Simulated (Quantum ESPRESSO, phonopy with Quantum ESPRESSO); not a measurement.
# NaF (Fm-3m): phonons against volume, part 6 of 8

Wanted: mode Grüneisen parameters of NaF and a free-energy fit over volumes.

Experimental results on record:
- volume expansion coefficient 95.1 1e-6/K and heat capacity C_P per formula unit 46.9 J/mol/K near room temperature (given in “High-Throughput Prediction of Finite-Temperature Properties using the Quasi-Harmonic Approximation”, 2016, arXiv:1603.06924)
- volume expansion coefficient 102.6 1e-6/K near room temperature (given in “Descriptors for thermal expansion in solids”, 2017, arXiv:1701.03966)

Quantum ESPRESSO 7.5; DFT PBEsol, scalar-relativistic, plane waves, PseudoDojo norm-conserving pseudopotentials.

So far. Step 5 (Zone-centre response): The Born charges sum to zero within 7.9e-4 e; the rest is removed before use. Acoustic frequencies in this log differ from zero by the error of the sum rule, which ph.x does not impose. This version of ph.x has a suspected fault in its gradient-corrected response, so the tensors carry some doubt. Step 6 (Forces on a displaced cell): At this level the gap is 6.22 eV on the k-mesh of the self-consistent run, which can miss the band edges.

## (8) Lattice dynamics at this volume, V/V0 1

This step: DFT PBEsol, scalar-relativistic, plane waves, PseudoDojo norm-conserving pseudopotentials (phonopy with Quantum ESPRESSO 4.10.0 / 7.5).

It took 85 s on 8 threads of Intel Xeon Platinum 8259CL at 2.50GHz (Skylake/Cascade Lake), shared host.

This step gave:

- point group: m-3m
- highest frequency: 404.9 cm⁻¹
- Debye temperature from the second moment: 431 K
- lowest frequency on the path: 0 cm⁻¹
- zero-point energy: 0.08325 eV/cell
- Γ frequencies: 0, 0, 0, 246.1, 246.1, 246.1 cm⁻¹ (negative: imaginary)

Phonopy, LO-TO term from ph.x's tensors. Phonon branches along the path, in cm⁻¹:

| point | branch 1 | branch 2 | branch 3 | branch 4 | branch 5 | branch 6 |
| --- | --- | --- | --- | --- | --- | --- |
| Γ | 0 | 0 | 0 | 246 | 246 | 405 |
| halfway | 109 | 109 | 198 | 254 | 254 | 344 |
| X | 151 | 151 | 259 | 259 | 262 | 281 |
| halfway | 153 | 171 | 254 | 256 | 260 | 278 |
| U | 162 | 218 | 236 | 240 | 262 | 273 |
| jump to K | 162 | 218 | 236 | 240 | 262 | 273 |
| halfway | 129 | 144 | 195 | 214 | 257 | 357 |
| Γ | 0 | 0 | 0 | 246 | 246 | 405 |
| halfway | 113 | 113 | 171 | 233 | 233 | 380 |
| L | 187 | 187 | 195 | 195 | 302 | 304 |
| halfway | 183 | 188 | 228 | 232 | 279 | 280 |
| W | 213 | 213 | 216 | 222 | 269 | 269 |
| halfway | 170 | 175 | 249 | 250 | 262 | 276 |
| X | 151 | 151 | 259 | 259 | 262 | 281 |

The phonon branches as a text plot (rows in cm⁻¹):

```
    396 |****                      *********
    380 |                        **         *
    363 |    *                  *            **
    346 |     **                               *
    329 |                     **                *
    312 |       **                               *
    295 |         *         **                   *****
    278 |          ********                     *     **   ******
    261 |     *******************                       *********
    245 |*****          *** **   ***********   *       *    **
    228 |       **         *  ** **         ***      ********
    211 |                *****  *            ****   **   ***
    194 |     **            *****                ***  ***  **
    177 |              **  *****            *   * *****      *
    160 |    *        *****   ** **            *              ***
    143 |         *****         *            **
    127 |       **              *          *
    110 |  ** **                 ****       *
     93 |    *                   **      ***
     76 |                          **
     59 | ***                      ***   **
     42 |                            *  *
     25 | *                          *  *
      8 |*                            **
         Γ           X  U|K            Γ         L        W     X
```

Harmonic. Thermo, by row:

| T (K) | F_vib (meV/atom) | S (J/mol-atom/K) | C_V (J/mol-atom/K) |
| --- | --- | --- | --- |
| 0 | 41.63 | 0 | 0 |
| 50 | 41.52 | 0.875 | 2.825 |
| 100 | 39.98 | 5.573 | 11.59 |
| 150 | 35.56 | 11.44 | 17.14 |
| 200 | 28.21 | 16.81 | 20.03 |
| 250 | 18.27 | 21.47 | 21.61 |
| 300 | 6.07 | 25.5 | 22.55 |
| 350 | -8.07 | 29.02 | 23.15 |
| 400 | -23.94 | 32.14 | 23.55 |
| 450 | -41.33 | 34.93 | 23.84 |
| 500 | -60.1 | 37.46 | 24.04 |
| 550 | -80.11 | 39.76 | 24.19 |
| 600 | -101.3 | 41.87 | 24.31 |
| 650 | -123.5 | 43.81 | 24.4 |
| 700 | -146.7 | 45.63 | 24.48 |
| 750 | -170.7 | 47.32 | 24.53 |
| 800 | -195.7 | 48.9 | 24.58 |
| 850 | -221.4 | 50.39 | 24.62 |
| 900 | -247.9 | 51.8 | 24.66 |
| 950 | -275.1 | 53.13 | 24.69 |
| 1000 | -302.9 | 54.4 | 24.71 |

Phonopy on the run's constants, 21x21x21 mesh, Gaussian sigma 3.1 cm⁻¹. The modes by wavenumber; read off at these points; values in 1/cm⁻¹/cell:

| wavenumber (cm⁻¹) | F | Na |
| --- | --- | --- |
| -10.0 | 0 | 0 |
| 0.0 | 2.0e-5 | 2.0e-5 |
| 10.0 | 0 | 0 |
| 20.0 | 1.0e-4 | 1.2e-4 |
| 30.0 | 8.8e-5 | 1.1e-4 |
| 40.0 | 4.1e-4 | 5.0e-4 |
| 50.0 | 3.3e-4 | 3.9e-4 |
| 60.0 | 8.1e-4 | 9.8e-4 |
| 70.0 | 9.2e-4 | 0.00108 |
| 80.0 | 0.00138 | 0.00165 |
| 90.0 | 0.00161 | 0.00190 |
| 100.0 | 0.00243 | 0.00286 |
| 110.0 | 0.00268 | 0.00318 |
| 120.0 | 0.00370 | 0.00434 |
| 130.0 | 0.00569 | 0.00677 |
| 140.0 | 0.00603 | 0.00723 |
| 150.0 | 0.00935 | 0.0115 |
| 160.0 | 0.0120 | 0.0153 |
| 170.0 | 0.0110 | 0.0153 |
| 180.0 | 0.0106 | 0.0190 |
| 184.7 | 0.00937 | 0.0202 |
| 190.0 | 0.00891 | 0.0175 |
| 200.0 | 0.0163 | 0.0125 |
| 210.0 | 0.0192 | 0.0151 |
| 220.0 | 0.0183 | 0.0146 |
| 230.0 | 0.0207 | 0.0179 |
| 240.0 | 0.0223 | 0.0207 |
| 250.0 | 0.0278 | 0.0277 |
| 253.3 | 0.028 | 0.0284 |
| 260.0 | 0.0249 | 0.0261 |
| 270.0 | 0.0202 | 0.0165 |
| 280.0 | 0.0130 | 0.00588 |
| 290.0 | 0.00641 | 0.00450 |
| 300.0 | 0.00526 | 0.00442 |
| 310.0 | 0.00507 | 0.00446 |
| 320.0 | 0.00366 | 0.00319 |
| 330.0 | 0.00388 | 0.00343 |
| 340.0 | 0.00362 | 0.00320 |
| 350.0 | 0.00276 | 0.00242 |
| 360.0 | 0.00244 | 0.00211 |
| 370.0 | 0.00220 | 0.00189 |
| 380.0 | 0.00181 | 0.00154 |
| 390.0 | 0.00139 | 0.00117 |
| 400.0 | 7.4e-4 | 6.1e-4 |
| 410.0 | 1.7e-5 | 1.7e-5 |
| 420.0 | 0 | 0 |

No LO-TO term. Modes at Γ, with each element's share of the kinetic energy:

| mode | frequency (cm⁻¹) | symmetry | Na % | F % |
| --- | --- | --- | --- | --- |
| 1 | 0.0 | T1u | 55 | 45 |
| 2 | 0.0 | T1u | 55 | 45 |
| 3 | 0.0 | T1u | 55 | 45 |
| 4 | 246.1 | T1u | 45 | 55 |
| 5 | 246.1 | T1u | 45 | 55 |
| 6 | 246.1 | T1u | 45 | 55 |

Displacements in mode 5 (246.1 cm⁻¹), the largest set to 1:
```
Na1  0.00  0.54 -0.83
F2   0.00 -0.65  1.00
```

No mode is imaginary beyond numerical noise along the path.

The time given is that of the 2 pw.x runs on displaced cells behind this step, not all of which are shown.

## (9) Self-consistent run, V/V0 1.015

A tight ground state at this cell gives the energy and pressure of this member.

This step: DFT PBEsol, scalar-relativistic, plane waves, PseudoDojo norm-conserving pseudopotentials (Quantum ESPRESSO 7.5).

System of this step: NaF. Symmetry: Fm-3m, No. 225, cubic system. Conventional cell: a = 4.651 Å, b = 4.651 Å, c = 4.651 Å, α = 90.00°, β = 90.00°, γ = 90.00°. Na has 6 F at 2.33 Å nearest. Nearest to F lie 6 Na at 2.33 Å. Farther neighbours and most contacts between anions are not listed.

The input, scf.in:

```
&CONTROL
  calculation = 'scf'
  prefix      = 'x'
  outdir      = './tmp'
  pseudo_dir  = './pseudo'
  tprnfor     = .true.
  tstress     = .true.
/
&SYSTEM
  ibrav       = 0
  nat         = 2
  ntyp        = 2
  ecutwfc     = 88.0
  occupations = 'fixed'
  nbnd        = 10
/
&ELECTRONS
  conv_thr         = 1.0d-12
  mixing_beta      = 0.7
  electron_maxstep = 100
/
ATOMIC_SPECIES
 Na     22.9898  Na.upf
 F      18.9984  F.upf
CELL_PARAMETERS angstrom
     0.000000000    2.325566118    2.325566118
     2.325566118    0.000000000    2.325566118
     2.325566118    2.325566118    0.000000000
ATOMIC_POSITIONS crystal
 Na     0.000000000   0.000000000   0.000000000
 F      0.500000000   0.500000000   0.500000000
K_POINTS automatic
 8 8 8 0 0 0
```

Command:

```bash
OMP_NUM_THREADS=1 mpirun -n 8 pw.x -nk 8 -in scf.in > scf.out
```

Output:

```text
[banner, memory and clock lines left out]
Program PWSCF v.7.5

     Message from routine setup:
     using ibrav=0 with symmetry is DISCOURAGED, use correct ibrav instead

     G-vector sticks info

     bravais-lattice index     =            0
     lattice parameter (alat)  =       6.2150  a.u.
     unit-cell volume          =     169.7511 (a.u.)^3
     number of atoms/cell      =            2
     number of atomic types    =            2
     number of electrons       =        16.00
[...]
atom    2 type  2   force =     0.00000000    0.00000000   -0.00000000

     Total force =     0.000000     Total SCF correction =     0.000000

     Computing stress (Cartesian axis) and pressure

          total   stress  (Ry/bohr**3)                   (kbar)     P=       -6.97
  -0.00004737  -0.00000000   0.00000000           -6.97       -0.00        0.00
   0.00000000  -0.00004737   0.00000000            0.00       -6.97        0.00
   0.00000000   0.00000000  -0.00004737            0.00        0.00       -6.97

     XML data file, charge density, pseudopotentials, collected wavefunctions
[key lines of the parts left out:]
!    total energy              =    -140.60897490 Ry
convergence has been achieved in  11 iterations
```

The job ended after 3.8 s (8 MPI ranks).

At this level the gap is 6.14 eV on the k-mesh of the self-consistent run, which can miss the band edges.

## (10) Born charges and dielectric tensor

In a polar crystal the Born charges and ε∞ give the long-range dipole term that a finite supercell misses.

The input, ph.in:

```
phonons
&INPUTPH
  prefix = 'x'
  outdir = './tmp'
  fildyn = 'x.dyn'
  tr2_ph = 1.0d-18
  epsil  = .true.
/
0.000000000 0.000000000 0.000000000
```

scf.in is that of step 9.

Command:

```bash
OMP_NUM_THREADS=1 mpirun -n 8 ph.x -nk 8 -in ph.in > ph.out
```

Output:

```text
[banner, memory and clock lines left out]
Program PHONON v.7.5

     ./tmp/x.save/

     IMPORTANT: XC functional enforced from input :
     Exchange-correlation= PBESOL
                           (   1   4  10   8   0   0   0)
     Any further DFT definition will be discarded
     Please, verify this is what you really want

     G-vector sticks info

     Reading collected, re-writing distributed wavefunctions in ./tmp/

     Number and degeneracy of irreps per q-point
       N         xq(1)         xq(2)         xq(3)   N irreps
[...]
freq (    1) =       0.966396 [THz] =      32.235503 [cm-1]
     freq (    2) =       0.966396 [THz] =      32.235503 [cm-1]
     freq (    3) =       0.966396 [THz] =      32.235503 [cm-1]
     freq (    4) =       7.006159 [THz] =     233.700315 [cm-1]
     freq (    5) =       7.006159 [THz] =     233.700315 [cm-1]
     freq (    6) =       7.006159 [THz] =     233.700315 [cm-1]
 **************************************************************************

     Mode symmetry, O_h (m-3m)  point group:

     freq (   1-   3) =         32.2  [cm-1]   --> T_1u G_15  G_4- I
     freq (   4-   6) =        233.7  [cm-1]   --> T_1u G_15  G_4- I
```

Run time: 42 s. Hardware: 8 MPI ranks; 5.6 min of CPU time.

ε∞:

```
1.89 0.00 0.00
0.00 1.89 0.00
0.00 0.00 1.89
```

The Born charges sum to zero within 7.8e-4 e; the rest is removed before use. Acoustic frequencies in this log differ from zero by the error of the sum rule, which ph.x does not impose. This version of ph.x has a suspected fault in its gradient-corrected response, so the tensors carry some doubt.

## (11) Forces on a displaced cell

One atom (for the harmonic constants) or a pair of atoms (for the cubic ones) is moved by a few hundredths of an ångström; the forces on all atoms give a column of force constants. The threshold is tight because the forces are small.

System of this step: NaF. Symmetry: Imm2, No. 44, orthorhombic system. The conventional cell has a = 6.578 Å, b = 9.302 Å, c = 6.578 Å, α = 90.00°, β = 90.00°, γ = 90.00°. Na has 6 F at 2.31 to 2.34 Å nearest. Na has 6 F at 2.33 Å nearest. Nearest to Na lie 6 F at 2.33 Å. Nearest to F lie 6 Na at 2.33 Å. Farther neighbours and most contacts between anions are not listed.

The input, disp-00001.in:

```
&CONTROL
  calculation = 'scf'
  prefix      = 'x'
  outdir      = './tmp'
  pseudo_dir  = './pseudo'
  tprnfor     = .true.
  disk_io     = 'none'
/
&SYSTEM
  ibrav       = 0
  nat         = 16
  ntyp        = 2
  ecutwfc     = 88.0
  occupations = 'fixed'
  nbnd        = 66
/
&ELECTRONS
  conv_thr         = 1.0d-11
  mixing_beta      = 0.7
  electron_maxstep = 100
/
ATOMIC_SPECIES
 Na     22.9898  Na.upf
 F      18.9984  F.upf
CELL_PARAMETERS angstrom
     0.000000000    4.651132236    4.651132236
     4.651132236    0.000000000    4.651132236
     4.651132236    4.651132236    0.000000000
ATOMIC_POSITIONS crystal
 Na     0.003040579   0.000000000   0.000000000
 Na     0.500000000   0.000000000   0.000000000
 Na     0.000000000   0.500000000   0.000000000
 Na     0.500000000   0.500000000   0.000000000
 Na     0.000000000   0.000000000   0.500000000
 Na     0.500000000   0.000000000   0.500000000
 Na     0.000000000   0.500000000   0.500000000
 Na     0.500000000   0.500000000   0.500000000
 F      0.250000000   0.250000000   0.250000000
 F      0.750000000   0.250000000   0.250000000
 F      0.250000000   0.750000000   0.250000000
 F      0.750000000   0.750000000   0.250000000
 F      0.250000000   0.250000000   0.750000000
 F      0.750000000   0.250000000   0.750000000
 F      0.250000000   0.750000000   0.750000000
 F      0.750000000   0.750000000   0.750000000
K_POINTS automatic
 3 3 3 0 0 0
```

Command:

```bash
OMP_NUM_THREADS=1 mpirun -n 4 pw.x -nk 4 -in disp-00001.in > disp-00001.out
```

Output:

```text
[banner, memory and clock lines left out]
Program PWSCF v.7.5

     Message from routine setup:
     using ibrav=0 with symmetry is DISCOURAGED, use correct ibrav instead

     G-vector sticks info

     bravais-lattice index     =            0
     lattice parameter (alat)  =      12.4300  a.u.
     unit-cell volume          =    1358.0090 (a.u.)^3
     number of atoms/cell      =           16
     number of atomic types    =            2
     number of electrons       =       128.00
[...]
atom    1 type  1   force =     0.00000000   -0.00222624   -0.00222624
     atom    2 type  1   force =    -0.00000000    0.00067032    0.00067032
     atom    3 type  1   force =     0.00043959   -0.00006983    0.00023060
[...]
atom   15 type  2   force =     0.00000201    0.00015678    0.00015678
     atom   16 type  2   force =     0.00000227   -0.00005250   -0.00005250

     Total force =     0.003566     Total SCF correction =     0.000000
     Message from routine punch:
     Nothing written, as per user request (disk_io='none')
[key lines of the parts left out:]
!    total energy              =   -1124.87164863 Ry
convergence has been achieved in  13 iterations
```

Run time: 87 s. Hardware: 4 MPI ranks.

## (12) Phonons, V/V0 1.015

This step: DFT PBEsol, scalar-relativistic, plane waves, PseudoDojo norm-conserving pseudopotentials (phonopy with Quantum ESPRESSO 4.10.0 / 7.5).

Elapsed: 95 s, on 8 threads; 12 min of CPU time.

Phonopy, LO-TO term from ph.x's tensors. Phonon branches along the path, in cm⁻¹:

| point | branch 1 | branch 2 | branch 3 | branch 4 | branch 5 | branch 6 |
| --- | --- | --- | --- | --- | --- | --- |
| Γ | 0 | 0 | 0 | 238 | 238 | 399 |
| halfway | 110 | 110 | 191 | 245 | 245 | 341 |
| X | 151 | 151 | 249 | 249 | 258 | 275 |
| halfway | 153 | 171 | 245 | 252 | 254 | 270 |
| U | 160 | 217 | 231 | 236 | 254 | 264 |
| jump to K | 160 | 217 | 231 | 236 | 254 | 264 |
| halfway | 129 | 140 | 190 | 208 | 248 | 352 |
| Γ | 0 | 0 | 0 | 238 | 238 | 399 |
| halfway | 110 | 110 | 168 | 225 | 225 | 374 |
| L | 182 | 182 | 189 | 189 | 297 | 300 |
| halfway | 180 | 184 | 221 | 225 | 274 | 275 |
| W | 211 | 212 | 212 | 217 | 260 | 260 |
| halfway | 171 | 173 | 241 | 248 | 253 | 267 |
| X | 151 | 151 | 249 | 249 | 258 | 275 |

The phonon branches as a text plot (rows in cm⁻¹):

```
    390 |****                      *********
    374 |                        **         *
    357 |    *                  *            **
    341 |     **                               *
    324 |                     **                *
    307 |       **                               *
    291 |         *         **                   *****
    274 |          ******                       *     **     ****
    258 |          *************                       **********
    241 |************ ***** **  ***********    *            *****
    224 |       **        *   ** ****      ****       *******
    208 |                * *    *            ***    **   ***
    191 |     **            *****               ****  ***   *
    174 |              **  *****            *   *******      *
    158 |    *       ******   ** **            *              ***
    141 |         ***           *
    125 |       **              *          * **
    108 |  ** **                 ****       *
     91 |    *                   **      ***
     75 |                          **
     58 | ***                      ***   **
     42 |                            *  *
     25 | *                          *  *
      8 |*                            **
         Γ           X  U|K            Γ         L        W     X
```

No mode is imaginary beyond numerical noise along the path. The highest zone-centre mode (no LO–TO term) moved by -3.4 % for a volume change of +1.5 %.

The time given is that of the 2 pw.x runs on displaced cells behind this step, not all of which are shown.

## (13) Ground state at this cell, V/V0 0.985

A tight ground state at this cell gives the energy and pressure of this member.

This step: DFT PBEsol, scalar-relativistic, plane waves, PseudoDojo norm-conserving pseudopotentials (Quantum ESPRESSO 7.5).

System of this step: NaF. The structure is cubic, space group Fm-3m (No. 225). The conventional cell has a = 4.605 Å, b = 4.605 Å, c = 4.605 Å, α = 90.00°, β = 90.00°, γ = 90.00°. Nearest to Na lie 6 F at 2.30 Å. F has 6 Na at 2.30 Å nearest. Farther neighbours and most contacts between anions are not listed.

scf.in, as its differences from that of step 10:

```diff
@@ -25,5 +25,5 @@
 CELL_PARAMETERS angstrom
-     0.000000000    2.325566118    2.325566118
-     2.325566118    0.000000000    2.325566118
-     2.325566118    2.325566118    0.000000000
+     0.000000000    2.302424622    2.302424622
+     2.302424622    0.000000000    2.302424622
+     2.302424622    2.302424622    0.000000000
 ATOMIC_POSITIONS crystal
```

Command:

```bash
OMP_NUM_THREADS=1 mpirun -n 8 pw.x -nk 8 -in scf.in > scf.out
```

Output:

```text
[banner, memory and clock lines left out]
Program PWSCF v.7.5

     Message from routine setup:
     using ibrav=0 with symmetry is DISCOURAGED, use correct ibrav instead

     G-vector sticks info

     bravais-lattice index     =            0
     lattice parameter (alat)  =       6.1532  a.u.
     unit-cell volume          =     164.7339 (a.u.)^3
     number of atoms/cell      =            2
     number of atomic types    =            2
     number of electrons       =        16.00
[...]
atom    2 type  2   force =     0.00000000    0.00000000    0.00000000

     Total force =     0.000000     Total SCF correction =     0.000000

     Computing stress (Cartesian axis) and pressure

          total   stress  (Ry/bohr**3)                   (kbar)     P=        7.62
   0.00005182   0.00000000   0.00000000            7.62        0.00        0.00
   0.00000000   0.00005182   0.00000000            0.00        7.62        0.00
   0.00000000   0.00000000   0.00005182            0.00        0.00        7.62

     XML data file, charge density, pseudopotentials, collected wavefunctions
[key lines of the parts left out:]
!    total energy              =    -140.60896920 Ry
convergence has been achieved in  11 iterations
```

It took 3.8 s on 8 MPI ranks.

The run ends at a pressure of 0.76 GPa.

## (14) Born charges and dielectric tensor

In a polar crystal the Born charges and ε∞ give the long-range dipole term that a finite supercell misses.

ph.in is that of step 10.

scf.in is that of step 13.

Command:

```bash
OMP_NUM_THREADS=1 mpirun -n 8 ph.x -nk 8 -in ph.in > ph.out
```

Output:

```text
[banner, memory and clock lines left out]
Program PHONON v.7.5

     ./tmp/x.save/

     IMPORTANT: XC functional enforced from input :
     Exchange-correlation= PBESOL
                           (   1   4  10   8   0   0   0)
     Any further DFT definition will be discarded
     Please, verify this is what you really want

     G-vector sticks info

     Reading collected, re-writing distributed wavefunctions in ./tmp/

     Number and degeneracy of irreps per q-point
       N         xq(1)         xq(2)         xq(3)   N irreps
[...]
freq (    1) =       0.938074 [THz] =      31.290790 [cm-1]
     freq (    2) =       0.938074 [THz] =      31.290790 [cm-1]
     freq (    3) =       0.938074 [THz] =      31.290790 [cm-1]
     freq (    4) =       7.523991 [THz] =     250.973333 [cm-1]
     freq (    5) =       7.523991 [THz] =     250.973333 [cm-1]
     freq (    6) =       7.523991 [THz] =     250.973333 [cm-1]
 **************************************************************************

     Mode symmetry, O_h (m-3m)  point group:

     freq (   1-   3) =         31.3  [cm-1]   --> T_1u G_15  G_4- I
     freq (   4-   6) =        251.0  [cm-1]   --> T_1u G_15  G_4- I
```

The job ended after 44 s (8 MPI ranks).

ε∞:

```
1.90 0.00 0.00
0.00 1.90 0.00
0.00 0.00 1.90
```

The Born charges sum to zero within 7.9e-4 e; the rest is removed before use. Acoustic frequencies in this log differ from zero by the error of the sum rule, which ph.x does not impose. This version of ph.x has a suspected fault in its gradient-corrected response, so the tensors carry some doubt.

[end of part 6 of 8]

[Logs are printed without paths, hosts, clocks, repeated set-up lines and the standing remarks that a program may print on its own settings, such as how far it seeks lower states.]

[Hosts, paths, dates, database ids (printed as entryN), source tags and the programs' standing remarks are cut or masked in the printed files.]

[A step with changed settings may run another functional than the one named; its input shows which.]

[Pressures of single members of a volume series are the stress at the run's cutoff; with an incomplete basis they can lie off −dE/dV of the same runs, and they are not shown converged.]
